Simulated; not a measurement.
## The energy per atom of Hf3N2 (R-3m)

Aim: the relaxed structure and energy per atom of Hf3N2 (R-3m), a reference for formation energies.

Method: plane-wave PAW DFT, r2SCAN; relaxation of a reference phase for chemical potentials; PAW set soft_1.

## Step 1: Starting point

Symmetry: R-3m, No. 166, trigonal system. The conventional cell has a = 3.199 Å, b = 3.199 Å, c = 23.265 Å, α = 90.00°, β = 90.00°, γ = 120.00°. Nearest to Hf lie 3 N at 2.29 Å. Nearest to Hf lie 6 N at 2.24 Å. N has 6 Hf at 2.24 to 2.29 Å nearest. Farther neighbours and most contacts between anions are not listed.

## Step 2: Reference phase

Cell and atoms are relaxed together, until forces and stress fall under their thresholds.

r2scan/input.yaml

```yaml
crystal:
  lattice:
    - [1.5994261, 0.9234291, 7.7548432]
    - [-1.5994261, 0.9234291, 7.7548432]
    - [0.0, -1.8468582, 7.7548432]
  atoms:
    - { symbol: Hf, position: [0.77941866, 0.77941866, 0.77941866] }
    - { symbol: Hf, position: [0.22058134, 0.22058134, 0.22058134] }
    - { symbol: Hf, position: [1.0, 0.0, 0.0] }
    - { symbol: "N", position: [0.61191553, 0.61191553, 0.61191553] }
    - { symbol: "N", position: [0.38808447, 0.38808447, 0.38808447] }
basis:
  ecutwfc: 500
  xc_grid: 2
hamiltonian:
  xc: r2scan
  pseudopotentials: { kind: paw, paw: { folder: soft_1 } }
kpoints:
  mp_grid: { grid: [14, 14, 14] }
scf:
  occupations: { method: fermi_dirac, width: 0.05 }
  max_iter: 150
output:
  forces: true
  stress: true
relax:
  f_tol: 0.01
  max_steps: 60
  cell: {}
checkpoint:
  write: "../r2scan.run"
  compress: false
  write_wavefunctions: false
  write_every: 100000
```

Run with:

```bash
dft run input.yaml --threads 4 --pin off --max-ram 6594MiB --backend cpu --events-out ev --progress --plain --runs-dir out
```

Numbers of over 12 decimals in the logs are rounded to 6 here.

The program printed:

```text
[... repeated set-up lines and file paths are left out, and long positions are rounded to six places ...]
basis.fft_grid_basis auto: the FFT boxes are laid along the combinations [[1, 0, -1], [0, 1, -1], [0, 0, 1]] of the cell's own vectors, 3.199, 3.199 and 7.972 Å long. The dense box has 24×24×60 points. [...]
Engine: dft, aarch64-unknown-linux-gnu
Pseudopotentials: kind: paw
Pseudopotential: Hf, paw, valence charge 26, recommended cutoff 500 eV (meta_gga), soft_1/Hf.paw
Pseudopotential: N, paw, valence charge 5, recommended cutoff 500 eV (meta_gga), soft_1/N.paw
Functional definition: r2SCAN
  parameter k0 = 0.174
  parameter k1 = 0.065
  parameter a1 = 4.9479
  exchange = r2scan_x(k0 = k0, k1 = k1, a1 = a1)
  correlation = r2scan_c
Crystal: 5 atoms, lattice volume = 68.721 Å³
Basis set: ecut = 500 eV, 1733 PW (Γ), FFT grids on a1−a3, a2−a3, a3, exchange–correlation on 48×48×120 points (8 copies of the dense FFT grid, shifted against one another)
Bands: 53, of which v1, the nominal top of the filled ones, is band 44 counted from 1 (43 counted from 0)
Symmetry: 12 space group operations
Space group: R-3m (ITA 166), of the structure as read, at distance tolerance 4.1e-5 Å
k-points: 288 of 2744
Non-local potential: Hf, projectors of the file, l = 0: 3, l = 1: 2, l = 2: 2, l = 3: 3
Non-local potential: N, projectors of the file, l = 0: 2, l = 1: 2, l = 2: 1
PAW form: soft (Blöchl's): semilocal exchange-correlation on the pseudo side does not see the compensation charge
PAW frozen core: Hf, regenerated for the run's functional (the file was generated under x = pbe(κ = 0.804, μ = 0.219515), c = pbe(β = 0.066725))
PAW frozen core: N, regenerated for the run's functional (the file was generated under x = pbe(κ = 0.804, μ = 0.219515), c = pbe(β = 0.066725))
PAW one-centre angular grid: Hf, 974 points (default); XC on 224 Gauss nodes
PAW one-centre angular grid: N, 302 points (default); XC on 160 Gauss nodes
Initial density: superposition of atomic densities (chi_scale 0.1, normalization cell, long waves kept (reshape's long-wave potential 0.98 eV rms))
Initial wavefunctions: pseudopotential atomic-orbital guess
Functional: x = r2scan, c = r2scan; τ floored in thin density (d = 2e-4 eV/Å³)
SCF iter   1: F=—  HF=-47983.580045 eV  |F-HF|=—  |Δ(HF+E_count)|=         —  Δρ=8.25e-2  dr2=3.69e1  dr2_τ=2.93e-1  ethr=3.10e-3  ⟨swp⟩=5.2  Hψ=44885  notcnv=0  defer=71
preconditioner: auto → Kerker (q_TF=auto, 2.843 Å⁻¹)  [metal: Δε(μ)=0.014 eV  Ē_g=18.377 eV  σ=0.050 eV  W_gap=0.07  n_scr=30 (ndim 8)  ℏωp=40.6 eV  f_vac=0.000  D(μ)=0.71/eV (n_scr^D=2)]
SCF iter   2: F=—  HF=-47981.136329 eV  |F-HF|=—  |Δ(HF+E_count)|=    2.44e0  Δρ=5.38e-2  dr2=1.87e1  dr2_τ=8.06e-2  ethr=3.10e-3  ⟨swp⟩=3.8  Hψ=28566  notcnv=0  defer=652
SCF iter   3: F=—  HF=-47979.798962 eV  |F-HF|=—  |Δ(HF+E_count)|=    1.34e0  Δρ=3.39e-2  dr2=4.20e0  dr2_τ=1.90e-1  ethr=3.10e-3  ⟨swp⟩=3.5  Hψ=33672  notcnv=0  defer=770
SCF iter   4: F=—  HF=-47979.067329 eV  |F-HF|=—  |Δ(HF+E_count)|=   7.32e-1  Δρ=1.77e-2  dr2=2.77e-1  dr2_τ=1.62e-2  ethr=3.10e-3  ⟨swp⟩=3.2  Hψ=27173  notcnv=0  defer=867
SCF iter   5: F=—  HF=-47979.051002 eV  |F-HF|=—  |Δ(HF+E_count)|=   1.63e-2  Δρ=8.42e-3  dr2=5.92e-2  dr2_τ=6.55e-3  ethr=3.15e-4  ⟨swp⟩=2.4  Hψ=26517  notcnv=0  defer=868
SCF iter   6: F=—  HF=-47979.032520 eV  |F-HF|=—  |Δ(HF+E_count)|=   1.85e-2  Δρ=4.06e-3  dr2=1.11e-2  dr2_τ=5.71e-4  ethr=6.72e-5  ⟨swp⟩=2.1  Hψ=28687  notcnv=0  defer=868
SCF iter   7: F=—  HF=-47979.033273 eV  |F-HF|=—  |Δ(HF+E_count)|=   7.53e-4  Δρ=1.79e-3  dr2=1.98e-3  dr2_τ=1.76e-4  ethr=1.26e-5  ⟨swp⟩=2.0  Hψ=29145  notcnv=0  defer=865
SCF iter   8: F=—  HF=-47979.032452 eV  |F-HF|=—  |Δ(HF+E_count)|=   8.21e-4  Δρ=9.76e-4  dr2=7.59e-4  dr2_τ=5.89e-5  ethr=2.26e-6  ⟨swp⟩=2.3  Hψ=27445  notcnv=0  defer=863
SCF iter   9: F=—  HF=-47979.032335 eV  |F-HF|=—  |Δ(HF+E_count)|=   1.17e-4  Δρ=3.83e-4  dr2=1.68e-4  dr2_τ=8.47e-6  ethr=8.63e-7  ⟨swp⟩=2.0  Hψ=27122  notcnv=0  defer=861
SCF iter  10: F=—  HF=-47979.032323 eV  |F-HF|=—  |Δ(HF+E_count)|=   1.16e-5  Δρ=1.55e-4  dr2=5.97e-5  dr2_τ=2.50e-6  ethr=1.91e-7  ⟨swp⟩=2.0  Hψ=23657  notcnv=0  defer=861
SCF iter  11: F=—  HF=-47979.032325 eV  |F-HF|=—  |Δ(HF+E_count)|=   2.01e-6  Δρ=6.18e-5  dr2=6.15e-6  dr2_τ=1.13e-7  ethr=6.79e-8  ⟨swp⟩=2.0  Hψ=15762  notcnv=0  defer=861
SCF iter  12: F=—  HF=-47979.032324 eV  |F-HF|=—  |Δ(HF+E_count)|=   8.55e-7  Δρ=2.15e-5  dr2=4.99e-7  dr2_τ=1.62e-8  ethr=6.99e-9  ⟨swp⟩=2.0  Hψ=23299  notcnv=0  defer=861
SCF iter  13: F=-47979.032324 eV  HF=-47979.032324 eV  |F-HF|=2.17e-8  |Δ(HF+E_count)|=   6.27e-8  Δρ=7.55e-6  dr2=3.19e-8  dr2_τ=6.17e-9  ethr=1.14e-10  ⟨swp⟩=5.0  Hψ=61734  notcnv=0
SCF 1 converged in 13 iterations: F = -47979.032324 eV  dr2 = 3.19e-8
  greatest PAW one-centre occupation: 0.998 electrons in one spin orbital (limit 2), on the Hf atom at site 2 (counted from 0), in its partial waves of l = 3
relax step   1: F+E_penalty+E_count = -47979.03232437 eV  Δ(F+E_penalty+E_count) = +0.000e0 eV  max|allowed force component| = 1.233e-1 eV/Å  Δτ_max = 0.0000 Å  P = +2.055 GPa  Ω = 68.721 Å³  (13 SCF iters, dr2 threshold 1.00e-7 eV, accepted)
[... the SCF cycles and remarks between the steps are left out from here to the last step ...]
relax step   2: F+E_penalty+E_count = -47979.02710332 eV  Δ(F+E_penalty+E_count) = +5.221e-3 eV  max|allowed force component| = 1.884e-1 eV/Å  Δτ_max = 0.0101 Å  P = -2.237 GPa  Ω = 70.109 Å³  energy of the carried Pulay correction = -3.513e-4 eV  (9 SCF iters, dr2 threshold 5.00e-7 eV, rejected (line search))
relax step   3: F+E_penalty+E_count = -47979.03636920 eV  Δ(F+E_penalty+E_count) = -4.045e-3 eV  max|allowed force component| = 4.346e-2 eV/Å  Δτ_max = 0.0042 Å  P = +0.049 GPa  Ω = 69.289 Å³  energy of the carried Pulay correction = -1.446e-4 eV  (14 SCF iters, accepted)
relax step   4: F+E_penalty+E_count = -47979.03659388 eV  Δ(F+E_penalty+E_count) = -2.247e-4 eV  max|allowed force component| = 4.243e-2 eV/Å  Δτ_max = 0.0020 Å  P = -0.131 GPa  Ω = 69.363 Å³  energy of the carried Pulay correction = -1.632e-4 eV  (6 SCF iters, dr2 threshold 5.00e-7 eV, accepted)
relax step   5: F+E_penalty+E_count = -47979.03672162 eV  Δ(F+E_penalty+E_count) = -1.277e-4 eV  max|allowed force component| = 2.047e-2 eV/Å  Δτ_max = 0.0014 Å  P = -0.031 GPa  Ω = 69.326 Å³  energy of the carried Pulay correction = -1.537e-4 eV  (6 SCF iters, dr2 threshold 1.13e-7 eV, accepted)
relax step   6: F+E_penalty+E_count = -47979.03677362 eV  Δ(F+E_penalty+E_count) = -5.200e-5 eV  max|allowed force component| = 4.322e-3 eV/Å  Δτ_max = 0.0011 Å  P = +0.011 GPa  Ω = 69.311 Å³  energy of the carried Pulay correction = -1.501e-4 eV  (8 SCF iters, dr2 threshold 2.62e-8 eV, accepted)
Initial wavefunctions: pseudopotential atomic-orbital guess (no wavefunctions were taken with the density)
iter 1 solved again at ethr=5.66e-8 eV; its pass at ethr=3.10e-3 eV (dr2=4.98e-5 eV) is discarded
SCF iter   1: F=—  HF=-47979.036877 eV  |F-HF|=—  |Δ(HF+E_count)|=         —  Δρ=1.18e-4  dr2=1.88e-7  dr2_τ=9.30e-8  ethr=5.66e-8  ⟨swp⟩=3.2  Hψ=90484  notcnv=0
SCF iter   2: F=—  HF=-47979.036908 eV  |F-HF|=—  |Δ(HF+E_count)|=   3.14e-5  Δρ=5.98e-5  dr2=4.99e-8  dr2_τ=8.11e-7  ethr=2.14e-10  ⟨swp⟩=2.0  Hψ=27986  notcnv=0
SCF iter   3: F=—  HF=-47979.036921 eV  |F-HF|=—  |Δ(HF+E_count)|=   1.28e-5  Δρ=2.87e-6  dr2=1.94e-9  dr2_τ=1.76e-9  ethr=5.67e-11  ⟨swp⟩=2.0  Hψ=27154  notcnv=0
SCF iter   4: F=—  HF=-47979.036921 eV  |F-HF|=—  |Δ(HF+E_count)|=   1.85e-8  Δρ=7.94e-7  dr2=2.45e-10  dr2_τ=3.62e-11  ethr=2.20e-12  ⟨swp⟩=2.3  Hψ=28088  notcnv=0
SCF iter   5: F=—  HF=-47979.036921 eV  |F-HF|=—  |Δ(HF+E_count)|=  4.22e-10  Δρ=4.17e-7  dr2=9.74e-11  dr2_τ=8.51e-12  ethr=1.00e-12  ⟨swp⟩=5.0  Hψ=61201  notcnv=0
SCF iter   6: F=-47979.036921 eV  HF=-47979.036921 eV  |F-HF|=2.18e-11  |Δ(HF+E_count)|=  1.24e-10  Δρ=1.11e-7  dr2=9.97e-12  dr2_τ=5.65e-13  ethr=1.00e-12  ⟨swp⟩=4.2  Hψ=54963  notcnv=0
SCF 7 converged in 6 iterations: F = -47979.036921 eV  dr2 = 9.97e-12
relax step   7: F+E_penalty+E_count = -47979.03692095 eV  Δ(F+E_penalty+E_count) = -1.473e-4 eV  max|allowed force component| = 4.313e-3 eV/Å  Δτ_max = 0.0000 Å  P = +0.010 GPa  Ω = 69.311 Å³  stress off target by 2.55e-2 GPa  SCF on the basis re-selected at this cell (its energy is not comparable with the rows above)  (6 SCF iters)
basis re-selected at this cell: Δ(F+E_penalty+E_count) = -1.473e-4 eV, ΔP = -0.001 GPa vs the last step (what re-selecting the basis moved, of the pressure what is left beyond the Pulay correction that the steps carried, after the strain that the cell walked [...]
SCF converged after 6 iterations
Free energy (F): -47979.036921 eV
Harris-Foulkes:  -47979.036921 eV  (|F-HF|=2.18e-11)
Internal energy: -47979.026078 eV  (E = F + TS)
E sigma→0 (E₀):  -47979.031499 eV
Entropy (-TS):   -0.010843 eV (-2.169 meV/atom)
Fermi energy:    20.145425 eV
--- Per-component energies (eV) ---
  E_band       = 154.905743
  E_kinetic    = 1484.274542
  E_local      = -18413.085406  (includes V_loc(G=0)·N_el)
  E_nonlocal   = 241.273433
  E_hartree    = 9020.549962
  E_xc         = -875.570090
  E_vxc        = -1010.567666  (∫ρ·V_xc dr)
  E_paw        = -23424.730148  (= ΣΔE_a)
  E_vpaw       = -239.296170  (= ΣTr[D̂ρ^β])
  E_aug_tail   = 0.000256  (compensation charges beyond the density's cutoff)
  E_vtau       = 51.206824  (kinetic-family band-sum trace: ∫τ·v_τ [+ j·A + Jᵃ·Aᵃ] dr)
  E_ewald      = -16012.644159
  E_core_change = 0.905533  (= ΣΔE_core)
  E_smearing   = -0.010843  (= −TS)
  E_closure    = 0.000000  (closes the sum)
  Σ components = -47979.036921   (vs F -47979.036921, Δ=0.00e0)
--- Forces (eV/Å), atoms counted from 1 ---
  atom   1  Hf     0.00000000     0.00000000     0.00078521
  atom   2  Hf    -0.00000000    -0.00000000    -0.00078521
  atom   3  Hf     0.00000000     0.00000000     0.00000000
  atom   4  N     -0.00000000    -0.00000000     0.00431347
  atom   5  N      0.00000000     0.00000000    -0.00431347
  max |Σ_I F_I| component: 2.31e-18 eV/Å
--- Stress (GPa, compression-positive) ---
        0.002128       0.000000      -0.000000
        0.000000       0.002128       0.000000
       -0.000000       0.000000       0.025500
  P = ⅓ Tr σ = 0.0099 GPa (0.099 kbar)
--- Relaxed structure (6 steps of the walk, 5 accepted, 1 SCFs on fresh bases) ---
  F+E_penalty+E_count = -47979.03692095 eV   max|allowed force component| = 4.313e-3 eV/Å   (the final SCF, on the basis selected at the relaxed cell)
  cell:  # Å, volume = 69.3113 Å³
    - [1.604834, 0.926552, 7.768781]
    - [-1.604834, 0.926552, 7.768781]
    - [0, -1.853103, 7.768781]
  atoms:
    - { symbol: Hf, position: [0.779619, 0.779619, 0.779619] }
    - { symbol: Hf, position: [0.220381, 0.220381, 0.220381] }
    - { symbol: Hf, position: [1.0, 5.551115123125783e-17, 0.0] }
    - { symbol: N, position: [0.612055, 0.612055, 0.612055] }
    - { symbol: N, position: [0.387945, 0.387945, 0.387945] }
```

It took 6.6 min on 4 threads of Arm Neoverse N1, shared host; peak memory 1.1 GiB; 26 min of CPU time.

Step by step:

```
step  energy less that of the first step (eV)  largest force component (eV/Å)  pressure (GPa)  volume (Å³)
   1                                   0.0000                          0.1233            2.06        68.72
   2                                   0.0052                          0.1884           -2.24        70.11
   3                                  -0.0040                          0.0435            0.05        69.29
   4                                  -0.0043                          0.0424           -0.13        69.36
   5                                  -0.0044                          0.0205           -0.03        69.33
   6                                  -0.0045                          0.0043            0.01        69.31
  7*                                  -0.0046                          0.0043            0.01        69.31
```

Relaxation steps marked * repeat the geometry before them on a plane-wave basis chosen anew for their cell, so energy and pressure can jump there. Relaxation step 2 was tried and not accepted.

Forces are held to the 12 operations that the run works with; a distortion that breaks them can't arise in this run.

```
conventional cell, symmetrised  before   after  change
                         a (Å)   3.199   3.210  +0.3 %
                         b (Å)   3.199   3.210  +0.3 %
                         c (Å)  23.265  23.306  +0.2 %
              volume (Å³/atom)   13.74   13.86  +0.9 %
```

The relaxed structure:

```xyz
5
Lattice="1.6048 0.9266 7.7688 -1.6048 0.9266 7.7688 0.0000 -1.8531 7.7688" Properties=species:S:1:pos:R:3 pbc="T T T"
Hf    0.0000    0.0000   18.1701
Hf    0.0000    0.0000    5.1363
Hf    1.6048    0.9266    7.7688
N     0.0000    0.0000   14.2648
N     0.0000    0.0000    9.0416
```

Numbers from this step:

* energy per atom on the program's zero: -9595.8063 eV

The relaxation ends with a largest force component of 0.0043 eV/Å and a pressure of 0.01 GPa.

## Step 3: Results

* formation energy from Hf (hcp) and N (N2 molecule): -1.605 eV/atom
* volume per atom, start and end: 13.74 and 13.86 Å³
* cell vectors at the end, lengths: 7.987, 7.987, 7.987 Å

In words: The cell grew by 0.9 % in volume. The energy per atom is on the program's own zero and has a meaning only in differences between runs alike.

[Logs are printed without paths, hosts, clocks, repeated set-up lines and the standing remarks that a program may print on its own settings, such as how far it seeks lower states.]

[Elemental Th, Pa, Ac and Ra were run at their measured lattice, without relaxation.]

[Hosts, paths, dates, database ids (printed as entryN), source tags and the programs' standing remarks are cut or masked in the printed files.]
